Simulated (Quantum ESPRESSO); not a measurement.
# Calculated records

MgO (Periclase): zone-centre phonons. Symmetry: Fm-3m, No. 225, cubic system. The conventional cell has a = 4.216 Å, b = 4.216 Å, c = 4.216 Å, α = 90.00°, β = 90.00°, γ = 90.00°. Nearest to Mg lie 6 O at 2.11 Å. O has 6 Mg at 2.11 Å nearest. Farther neighbours and most contacts between anions are not listed. The calculation used DFT PBEsol, scalar-relativistic, plane waves, GBRV ultrasoft pseudopotentials in Quantum ESPRESSO 7.5, with cutoff 55 Ry, 12×12×12 k-mesh, fixed occupations, response threshold 1.00e-18, field response on, q point (0, 0, 0) in one of its runs. The space group after relaxation is Fm-3m and the volume per atom is 9.36 Å³. The gap on the k-mesh is 4.64 eV, the highest optical zone-centre mode (no LO-TO term) is 386.0 cm⁻¹ and the highest mode moved by the LO-TO term is 692.8 cm⁻¹. The mean high-frequency dielectric constant is 3.24, the largest Born charge in size (third of the trace) is 1.99 e and the mean static dielectric constant is 10.5. The imaginary optical modes at the zone centre (no q mesh in this session) are none. At the PBEsol level the optical modes of MgO (Periclase) at the zone centre (no LO-TO term) lie at 386 cm⁻¹. Along the directions run, the highest mode that the macroscopic field moves lies at 693 cm⁻¹. The database entry behind the starting cell differs from later determinations by our own check (about 0.1 % long). These are harmonic frequencies at zero temperature: anharmonic shifts and linewidths and thermal expansion are left out.

Measured cost of this study's runs, whether or not they are used above (PBEsol, MgO, 2 atoms), on shared hosts:

| program | run | k-mesh | cutoff | hardware | runs | wall time |
| --- | --- | --- | --- | --- | --- | --- |
| Quantum ESPRESSO's pw.x | SCF | 8×8×8 | 55 Ry | 4 MPI ranks of Intel Xeon Platinum 8488C (Sapphire Rapids) | 1 | 3.3 s |
| Quantum ESPRESSO's pw.x | cell relaxation | 10×10×10 | 66 Ry | 4 MPI ranks of Intel Xeon Platinum 8488C (Sapphire Rapids) | 1 | 11 s |
| Quantum ESPRESSO's pw.x | SCF | 12×12×12 | 55 Ry | 4 MPI ranks of Intel Xeon Platinum 8488C (Sapphire Rapids) | 6 | 4.8 to 14 s each |
| Quantum ESPRESSO's ph.x | phonons by linear response | 12×12×12 | 55 Ry | 4 MPI ranks of Intel Xeon Platinum 8488C (Sapphire Rapids) | 5 | 58 to 67 s each |
| Quantum ESPRESSO's dynmat.x | zone-centre modes, IR and Raman | 12×12×12 | 55 Ry | 1 thread of Intel Xeon Platinum 8488C (Sapphire Rapids) | 2 | 0.75 to 0.98 s each |

Each time is that of one step. Some steps read the files of earlier runs, which need not all be listed here.

[Hosts, paths, dates, database ids (printed as entryN), source tags and the programs' standing remarks are cut or masked in the printed files.]
